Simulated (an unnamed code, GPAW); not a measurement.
# Accuracy in the optics of H2PdS2 (model structure)

How far do the settings move the optical read-outs of H2PdS2 (model structure)? The structure is a model built here, which may or may not match a known phase. It was built so: All Ni replaced by Pd and O replaced by S in the P-3m1 structure of NiH2O2. The cell is first relaxed with the unnamed code.

Calculated with GPAW 26.7.0; DFT, revPBE, plane-wave PAW (GPAW data sets), scalar-relativistic, RPA, optical limit.

## (1) The starting structure

It takes space group P-3m1 (No. 164, trigonal). The conventional cell has a = 3.950 Å, b = 3.950 Å, c = 5.818 Å, α = 90.00°, β = 90.00°, γ = 120.00°. Nearest to Pd lie 6 S at 2.60 Å. Nearest to S lie 1 H at 1.39 Å and 3 Pd at 2.60 Å. H has 1 S at 1.39 Å nearest. All Ni replaced by Pd and O replaced by S in the P-3m1 structure of NiH2O2. Farther neighbours and most contacts between anions are not listed.

## (2) Relaxation

Spectra hang on bond lengths, so the cell is first brought to its minimum.

This step: DFT, revPBE, plane-wave PAW, default files, scalar-relativistic, relaxation (unnamed code).

input.yaml reads:

```yaml
crystal:
  lattice:
    - [3.9497973579, 0.0, 0.0]
    - [-1.974898679, 3.4206248518, 0.0]
    - [0.0, 0.0, 5.81833396]
  atoms:
    - { symbol: Pd, position: [0.0, 0.0, 0.0] }
    - { symbol: S, position: [0.6666666667, 0.3333333333, 0.7847] }
    - { symbol: S, position: [0.3333333333, 0.6666666667, 0.2153] }
    - { symbol: H, position: [0.6666666667, 0.3333333333, 0.5463] }
    - { symbol: H, position: [0.3333333333, 0.6666666667, 0.4537] }
kpoints:
  mp_grid: { grid: [7, 7, 4] }
scf:
  occupations: { method: fermi_dirac, width: 0.05 }
hamiltonian:
  xc: revpbe
output:
  forces: true
  stress: true
relax:
  f_tol: 0.02
  max_steps: 50
  cell: {}
```

On the command line:

```
$ dft run input.yaml --threads 1 --pin off --max-ram 4096MiB --backend cpu --events-out ev --progress --plain --runs-dir out
```

Numbers of over 12 decimals in the logs are rounded to 6 here.

Log:

```text
Engine: dft, aarch64-unknown-linux-gnu
Pseudopotentials: kind: paw
Pseudopotential: Pd, paw, valence charge 18, recommended cutoff 420 eV (normal), Pd.paw
Pseudopotential: S, paw, valence charge 6, recommended cutoff 420 eV (normal), S.paw
Pseudopotential: H, paw, valence charge 1, recommended cutoff 420 eV (normal), H.paw
Functional definition: revPBE
  parameter kappa = 1.245
[...]
cell:  # Å, volume = 106.8388 Å³
    - [3.997806, 2.921841463378417e-11, 0]
    - [-1.998903, 3.462202, 0]
    - [0, 0, 7.718889]
  atoms:
    - { symbol: Pd, position: [0, 0, 0] }
    - { symbol: S, position: [0.666667, 0.333333, 0.856660] }
    - { symbol: S, position: [0.333333, 0.666667, 0.143340] }
    - { symbol: H, position: [0.666667, 0.333333, 0.679126] }
    - { symbol: H, position: [0.333333, 0.666667, 0.320874] }
[key lines of the parts left out:]
SCF converged after 7 iterations
Free energy (F): -8819.603629 eV
Fermi energy:    3.861163 eV
P = ⅓ Tr σ = -0.0197 GPa (-0.197 kbar)
```

It took 93 s on 1 thread of Arm Neoverse N1, shared host; peak memory 0.38 GiB.

Step by step:

```csv
step,energy less that of the first step (eV),largest force component (eV/Å),pressure (GPa),volume (Å³)
1,0.0000,0.5558,-2.12,78.61
2,-0.1497,0.4754,0.83,80.73
3,-0.1807,0.0966,0.14,83.38
4,-0.1976,0.2531,0.23,87.16
5,-0.2051,0.1818,0.03,90.74
6,-0.2062,0.0554,-0.18,90.94
7,-0.2063,0.0006,-0.02,91.04
8*,-0.2175,0.0039,0.15,91.04
9,-0.2212,0.0144,0.19,93.18
10,-0.2243,0.0812,0.23,96.91
11,-0.2247,0.0047,0.05,97.63
12,-0.2231,0.0542,0.13,101.14
13,-0.2239,0.0020,-0.02,100.51
14,-0.2243,0.0037,0.00,100.02
15*,-0.2293,0.0046,0.02,100.02
16,-0.2297,0.0057,0.02,101.49
17,-0.2292,0.0641,0.15,105.35
18,-0.2292,0.0087,0.05,106.21
19,-0.2288,0.0079,0.02,107.06
20,-0.2289,0.0035,-0.01,106.84
21*,-0.2314,0.0036,-0.02,106.84
```

Relaxation steps marked * repeat the geometry before them on a plane-wave basis chosen anew for their cell, so energy and pressure can jump there.

The run keeps the 12 symmetry operations that it works with, so distortions that break them were not tested.

```csv
cell as run,before,after,change
a (Å),3.950,3.998,+1.2 %
b (Å),3.950,3.998,+1.2 %
c (Å),5.818,7.719,+32.7 %
volume (Å³/atom),15.72,21.37,+35.9 %
```

The atoms that moved most (Å, as changes of fractional coordinates times the final cell):

```csv
atom,dx,dy,dz,length
H5,0.000,0.000,-1.025,1.025
H4,0.000,0.000,1.025,1.025
S2,0.000,0.000,0.555,0.555
S3,0.000,0.000,-0.555,0.555
```

The relaxed structure:

```cif
data_structure
_symmetry_space_group_name_H-M 'P 1'
_symmetry_Int_Tables_number 1
_cell_length_a 3.9978
_cell_length_b 3.9978
_cell_length_c 7.7189
_cell_angle_alpha 90.000
_cell_angle_beta 90.000
_cell_angle_gamma 120.000
_cell_volume 106.84
loop_
_atom_site_label
_atom_site_type_symbol
_atom_site_fract_x
_atom_site_fract_y
_atom_site_fract_z
_atom_site_occupancy
Pd1 Pd 0.00000 0.00000 0.00000 1
S2 S 0.66667 0.33333 0.85666 1
S3 S 0.33333 0.66667 0.14334 1
H4 H 0.66667 0.33333 0.67913 1
H5 H 0.33333 0.66667 0.32087 1
```

The relaxation ends with a largest force component of 0.0036 eV/Å and a pressure of -0.02 GPa.

## (3) Ground state

The self-consistent density comes first; it also tells whether there is a gap, which decides the occupations and the need for a Drude term.

This step: DFT, revPBE, plane-wave PAW (GPAW data sets), scalar-relativistic, ground state (GPAW 26.7.0).

gs.py reads:

```python
from ase import Atoms
from ase.dft.bandgap import bandgap
from gpaw import GPAW, PW, FermiDirac

atoms = Atoms(['Pd', 'S', 'S', 'H', 'H'],
              cell=[[3.997806430270, 0.000000000029, 0.000000000000],
                    [-1.998903215160, 3.462201928012, 0.000000000000],
                    [0.000000000000, 0.000000000000, 7.718889213300]],
              scaled_positions=[[1.000000000000, 0.000000000000, 0.000000000000],
                                [0.666666666667, 0.333333333333, 0.856659903100],
                                [0.333333333333, 0.666666666667, 0.143340096900],
                                [0.666666666667, 0.333333333333, 0.679125949500],
                                [0.333333333333, 0.666666666667, 0.320874050500]],
              pbc=[True, True, True])
atoms.calc = GPAW(mode=PW(500), xc='revPBE', kpts={'size': (7, 7, 3), 'gamma': True},
                  occupations=FermiDirac(0.05), maxiter=150, txt='gs.txt')
print('energy (eV)', atoms.get_potential_energy())
print('Fermi level (eV)', atoms.calc.get_fermi_level())
print('valence electrons', atoms.calc.get_number_of_electrons())
print('gap (eV)', bandgap(atoms.calc, output=None)[0])
print('direct gap (eV)', bandgap(atoms.calc, direct=True, output=None)[0])
atoms.calc.write('gs.gpw')
```

On the command line:

```
$ OMP_NUM_THREADS=1 python gs.py
```

Log:

```text
__  _  _
 | _ |_)|_||  |
 |__||  | ||/\| - 26.7.0

Versions:
  Python: 3.12.14
  ASE:    3.29.0
  Numpy:  2.5.5
  Scipy:  1.18.1
  Libxc:  7.0.0

Input parameters:
  mode=PW(ecut=500.0),
  kpts=MonkhorstPack(size=(7, 7, 3), gamma=True),
  maxiter=150,
  occupations=Occupations(name='fermi-dirac', width=0.05, fixmagmom=False),
  xc=XC(name='revPBE')

Diagonalizing LCAO Hamiltonian
Converting LCAO to pw mode

[...]
| band index |      eig [eV] | occ [0-2] |
|          0 |       -48.196 |     2.000 |
|        ... |               |           |
|          6 |        -2.965 |     2.000 |
|          7 |        -2.965 |     2.000 |
[...]
|         20 |         8.966 |     0.000 |
|         21 |         9.608 |     0.000 |

No gap
No difference between direct/indirect transitions

--- standard output ---
energy (eV) -17.809613
Fermi level (eV) 2.159586
valence electrons 30.0
gap (eV) 0.0
direct gap (eV) 0.0
[key lines of the parts left out:]
Converged in 11 steps
Free energy:     -17.815383
dipole moment: (17.649612, -10.190008, -22.718357)  # |e|*Ang
```

Numbers from this step:

| Item | Value |
| --- | --- |
| energy | -17.81 eV |
| Fermi energy | 2.160 eV |
| electrons | 30 |

There are states at the Fermi level within the smearing, so the occupations stay smeared and the carriers get a Drude term.

## (4) Bands for the response

At the fixed density, many empty bands are solved on the mesh of the response, since the spectrum sums over them.

This step: DFT, revPBE, plane-wave PAW (GPAW data sets), scalar-relativistic, bands at fixed density (GPAW 26.7.0).

nscf.py reads:

```python
from ase.dft.bandgap import bandgap
from gpaw import GPAW, FermiDirac

calc = GPAW('gs.gpw').fixed_density(kpts={'size': (12, 12, 6), 'gamma': True}, nbands=57, convergence={'bands': 51},
                                    occupations=FermiDirac(0.05), txt='nscf.txt')
print('gap (eV)', bandgap(calc, output=None)[0])
print('direct gap (eV)', bandgap(calc, direct=True, output=None)[0])
print('top band over the Fermi level (eV)', min(calc.get_eigenvalues(kpt=k)[50] for k in range(len(calc.get_ibz_k_points()))) - calc.get_fermi_level())
calc.write('full.gpw', mode='all')
```

On the command line:

```
$ OMP_NUM_THREADS=1 python nscf.py
```

Log:

```text
Diagonalizing LCAO Hamiltonian
Converting LCAO to pw mode
convergence criteria:
- Maximum integral of absolute [eigenst]ate change: 4e-08 eV^2 / valence electron
maximum number of iterations: 150

SCF iterations
|iter     |      energy | eigst |  dens |
|iter:   1||             | +3.51 |       |
|iter:   2||             | +2.21 |       |
|iter:   3||             | +1.29 |       |
[...]
|iter:  21||             | -7.26 |       |
|iter:  22||             | -7.35 |       |
|iter:  23||             | -7.47c|       |
SCF steps: 23
  __  _  _
 | _ |_)|_||  |
 |__||  | ||/\| - 26.7.0

Versions:
  Python: 3.12.14
  ASE:    3.29.0
  Numpy:  2.5.5
  Scipy:  1.18.1
  Libxc:  7.0.0

Input parameters:
  mode=PW(ecut=500.0),
  convergence={'bands': 51},
  gpts=array([21, 21, 40]),
  kpts=MonkhorstPack(size=(12, 12, 6), gamma=True),
  maxiter=150,
  nbands=57,
  occupations=Occupations(name='fermi-dirac', width=0.05, fixmagmom=False),
  parallel={},
  xc=XC(name='revPBE')

--- standard output ---
gap (eV) 0.0
direct gap (eV) 0.0
top band over the Fermi level (eV) 23.706324
```

## (5) Dielectric function, RPA

Transitions between filled and empty bands, summed over the zone, give the optical response, so mesh, band count and broadening shape it.

The induced potential is part of this response.

This step: DFT, revPBE, plane-wave PAW (GPAW data sets), scalar-relativistic, RPA, optical limit (GPAW 26.7.0).

df.py reads:

```python
from gpaw.response.df import DielectricFunction

df = DielectricFunction('full.gpw', frequencies={'type': 'nonlinear', 'domega0': 0.03, 'omega2': 8},
                        ecut=50,
                        eta=0.05,
                        nbands=51,
                        rate=0.05,
                        txt='df.txt')
for direction in ['x', 'z']:
    df.get_dielectric_function(xc='RPA', direction=direction, filename=f'df_{direction}.csv')
```

On the command line:

```
$ OMP_NUM_THREADS=1 python df.py
```

Log:

```text
Using integrator: PointIntegrator
NonLinearFrequencyDescriptor(from 0.000 to 76.487 eV, 515 points)
Nonperiodic BCs:  [False False False]
Using integrator: PointIntegrator
NonLinearFrequencyDescriptor(from 0.000 to 76.487 eV, 515 points)
Nonperiodic BCs:  [False False False]
Using integrator: PointIntegrator

Calculating chi0 body with:
    Ground state adapter containing:
    Number of spins: 1
    Number of kpoints: 864
    Number of irreducible kpoints: 100
    Number of completely occupied states: 14
    Number of partially occupied states: 16

[...]
Integral kind: spectral function wings

Calculating drude chi0 with:
    Number of frequency points:515
    Plasma frequency decay rate: 0.05 eV

    Ground state adapter containing:
    Number of spins: 1
    Number of kpoints: 864
    Number of irreducible kpoints: 100
    Number of completely occupied states: 14
    Number of partially occupied states: 16

Symmetries of q_c:
    Direct symmetries (Uq -> q): 12
    Indirect symmetries (TUq -> q): 0
In total 12 allowed symmetries.

100 groups of equivalent kpoints. 88.425926% reduction.

Integral kind: intraband
Plasma frequency:
[[3.39-0.j 0.  +0.j 0.  -0.j]
 [0.  +0.j 3.39-0.j 0.  -0.j]
 [0.  -0.j 0.  +0.j 0.3 +0.j]]
```

The Im ε has structure finer than the step of the table below, so its rows give means over 0.5 eV, whole bins alone (the curve runs from 0.305 to 19.9 eV). Peaks (eV: height): E ∥ x 2.28: 6.71; E ∥ z 4.56: 2.23, 9.28: 2.08, 10.24: 1.84, 11.18: 1.69, 12.18: 2.06, 13.08: 2.27, 14.68: 2.70.

Sum at mesh points, not converged in k. Table of Im ε by photon energy; means over each step:

```csv
photon energy (eV),E ∥ x,E ∥ z
1.0,3.55,0.0968
1.5,0.896,0.0213
2.0,2.82,0.0734
2.5,4.78,0.284
3.0,2.07,0.510
3.5,2.22,0.912
4.0,2.25,1.04
4.5,1.06,1.44
5.0,1.00,0.792
5.5,1.26,0.515
6.0,1.46,0.367
6.5,2.23,1.04
7.0,3.78,1.27
7.5,3.46,0.753
8.0,2.91,0.754
8.5,1.83,1.30
9.0,1.95,1.77
9.5,1.87,1.78
10.0,1.83,1.63
10.5,1.42,1.46
11.0,1.66,1.58
11.5,1.41,1.22
12.0,1.42,1.81
12.5,1.22,1.77
13.0,0.992,2.00
13.5,1.01,1.95
14.0,0.932,1.83
14.5,0.890,2.41
15.0,0.898,1.92
15.5,0.789,1.47
16.0,0.755,1.31
16.5,0.704,1.06
17.0,0.621,0.840
17.5,0.607,0.733
18.0,0.606,0.706
18.5,0.574,0.702
19.0,0.532,0.662
19.5,0.494,0.609
```

## (6) Tetrahedron sum

Another way to do the sum over the zone.

df.py, as its differences from that of step 5:

```diff
@@ -6,5 +6,6 @@
                         nbands=51,
+                        integrationmode='tetrahedron integration',
                         rate=0.05,
                         txt='df.txt')
-for direction in ['x', 'z']:
+for direction in ['x']:
     df.get_dielectric_function(xc='RPA', direction=direction, filename=f'df_{direction}.csv')
```

On the command line:

```
$ OMP_NUM_THREADS=1 python df.py
```

Log:

```text
Using integrator: TetrahedronIntegrator
NonLinearFrequencyDescriptor(from 0.000 to 76.487 eV, 515 points)
Nonperiodic BCs:  [False False False]
Using integrator: TetrahedronIntegrator
NonLinearFrequencyDescriptor(from 0.000 to 76.487 eV, 515 points)
Nonperiodic BCs:  [False False False]
Using integrator: TetrahedronIntegrator

Calculating chi0 body with:
    Ground state adapter containing:
    Number of spins: 1
    Number of kpoints: 864
    Number of irreducible kpoints: 100
    Number of completely occupied states: 14
    Number of partially occupied states: 16

[...]
In total 12 allowed symmetries.

100 groups of equivalent kpoints. 88.425926% reduction.

Calculating drude chi0 with:
    Number of frequency points:515
    Plasma frequency decay rate: 0.05 eV

    Ground state adapter containing:
    Number of spins: 1
    Number of kpoints: 864
    Number of irreducible kpoints: 100
    Number of completely occupied states: 14
    Number of partially occupied states: 16

Symmetries of q_c:
    Direct symmetries (Uq -> q): 12
    Indirect symmetries (TUq -> q): 0
In total 12 allowed symmetries.

100 groups of equivalent kpoints. 88.425926% reduction.

Plasma frequency:
[[3.62+0.j 0.  -0.j 0.  -0.j]
 [0.  +0.j 3.62-0.j 0.  -0.j]
 [0.  +0.j 0.  +0.j 0.28+0.j]]
```

The tetrahedron sum gives smoother curves; where it departs from the point sum, at least one of the two isn't converged on this mesh.

The Im ε has structure finer than the step of the table below, so its rows give means over 0.5 eV, whole bins alone (the curve runs from 0.305 to 19.9 eV). Peaks (eV: height): base run 2.28: 6.71; tetrahedron sum 2.47: 8.87, 3.30: 3.36, 4.07: 3.30, 7.32: 4.57.

The runs together. The Im ε by photon energy; means over each step:

```csv
photon energy (eV),base run,tetrahedron sum
1.0,3.55,5.28
1.5,0.896,1.26
2.0,2.82,3.84
2.5,4.78,6.36
3.0,2.07,2.16
3.5,2.22,2.86
4.0,2.25,2.55
4.5,1.06,1.29
5.0,1.00,1.21
5.5,1.26,1.34
6.0,1.46,1.56
6.5,2.23,2.41
7.0,3.78,3.90
7.5,3.46,3.67
8.0,2.91,2.76
8.5,1.83,1.88
9.0,1.95,1.96
9.5,1.87,1.90
10.0,1.83,1.80
10.5,1.42,1.30
11.0,1.66,1.74
11.5,1.41,1.45
12.0,1.42,1.29
12.5,1.22,1.14
13.0,0.992,1.02
13.5,1.01,1.00
14.0,0.932,0.932
14.5,0.890,0.898
15.0,0.898,0.972
15.5,0.789,0.844
16.0,0.755,0.808
16.5,0.704,0.738
17.0,0.621,0.672
17.5,0.607,0.586
18.0,0.606,0.551
18.5,0.574,0.570
19.0,0.532,0.521
19.5,0.494,0.503
```

## (7) One more variant

In this try the input is made faulty on purpose, to show what that does.

df.py, as its differences from that of step 6:

```diff
@@ -6,4 +6,4 @@
                         nbands=51,
-                        integrationmode='tetrahedron integration',
                         rate=0.05,
+                        intraband=False,
                         txt='df.txt')
```

On the command line:

```
$ OMP_NUM_THREADS=1 python df.py
```

Log:

```text
Using integrator: PointIntegrator
NonLinearFrequencyDescriptor(from 0.000 to 76.487 eV, 515 points)
Nonperiodic BCs:  [False False False]
Using integrator: PointIntegrator
NonLinearFrequencyDescriptor(from 0.000 to 76.487 eV, 515 points)
Nonperiodic BCs:  [False False False]

Calculating chi0 body with:
    Ground state adapter containing:
    Number of spins: 1
    Number of kpoints: 864
    Number of irreducible kpoints: 100
    Number of completely occupied states: 14
    Number of partially occupied states: 16

    Linear response parametrization:
    q_c: [0.0, 0.0, 0.0]
    Number of frequency points: 515
    Planewave cutoff: 50.0
    Number of bands: 51
    Number of planewaves: 81
    Broadening (eta): 0.05

Integrating chi0 body.

Symmetries of q_c:
    Direct symmetries (Uq -> q): 12
    Indirect symmetries (TUq -> q): 0
In total 12 allowed symmetries.

100 groups of equivalent kpoints. 88.425926% reduction.

Integral kind: spectral function

Calculating chi0 optical extensions with:
    Ground state adapter containing:
    Number of spins: 1
    Number of kpoints: 864
    Number of irreducible kpoints: 100
    Number of completely occupied states: 14
    Number of partially occupied states: 16

    Linear response parametrization:
    Number of frequency points: 515
    Planewave cutoff: 50.0
    Number of bands: 51
    Number of planewaves: 81
    Broadening (eta): 0.05
Integrating chi0 head and wings.

Symmetries of q_c:
    Direct symmetries (Uq -> q): 12
    Indirect symmetries (TUq -> q): 0
In total 12 allowed symmetries.

100 groups of equivalent kpoints. 88.425926% reduction.

Integral kind: spectral function wings
```

The run finished. A setting was moved off its sound value on purpose, so it serves as a test and not as the result.

The fault put into the input: the carriers' term left out of a metal.

The cure is to go back to the base run's input.

The runs together. The Im ε by photon energy; read off at these points:

```csv
photon energy (eV),sound run,this run
0.50,46.9,37.9
1.00,2.78,1.64
1.50,0.759,0.419
2.00,2.28,2.14
2.28,6.69,6.59
2.50,5.70,5.63
3.00,1.31,1.26
3.50,1.71,1.69
4.00,2.67,2.65
4.50,1.06,1.05
5.00,1.02,1.01
5.50,1.31,1.30
6.00,1.28,1.27
6.50,2.51,2.51
7.00,3.95,3.95
7.15,5.12,5.12
7.50,3.56,3.55
8.00,2.81,2.81
8.50,1.80,1.80
9.00,2.20,2.20
9.50,1.82,1.82
10.00,1.89,1.89
10.50,1.35,1.35
11.00,1.79,1.79
11.50,1.37,1.36
12.00,1.42,1.42
12.50,1.12,1.12
13.00,0.899,0.898
13.50,0.987,0.987
14.00,0.915,0.915
14.50,0.904,0.904
15.00,0.935,0.935
15.50,0.774,0.774
16.00,0.771,0.771
16.50,0.715,0.715
17.00,0.613,0.613
17.50,0.599,0.599
18.00,0.619,0.619
18.50,0.581,0.581
19.00,0.549,0.549
19.50,0.506,0.505
```

(Part 1 of 2 ends here.)

[Machine, clock and banner lines and Python warnings are left out of the logs.]

[Logs are printed without paths, hosts, clocks, repeated set-up lines and the standing remarks that a program may print on its own settings, such as how far it seeks lower states.]

[Hosts, paths, dates, database ids (printed as entryN), source tags and the programs' standing remarks are cut or masked in the printed files.]
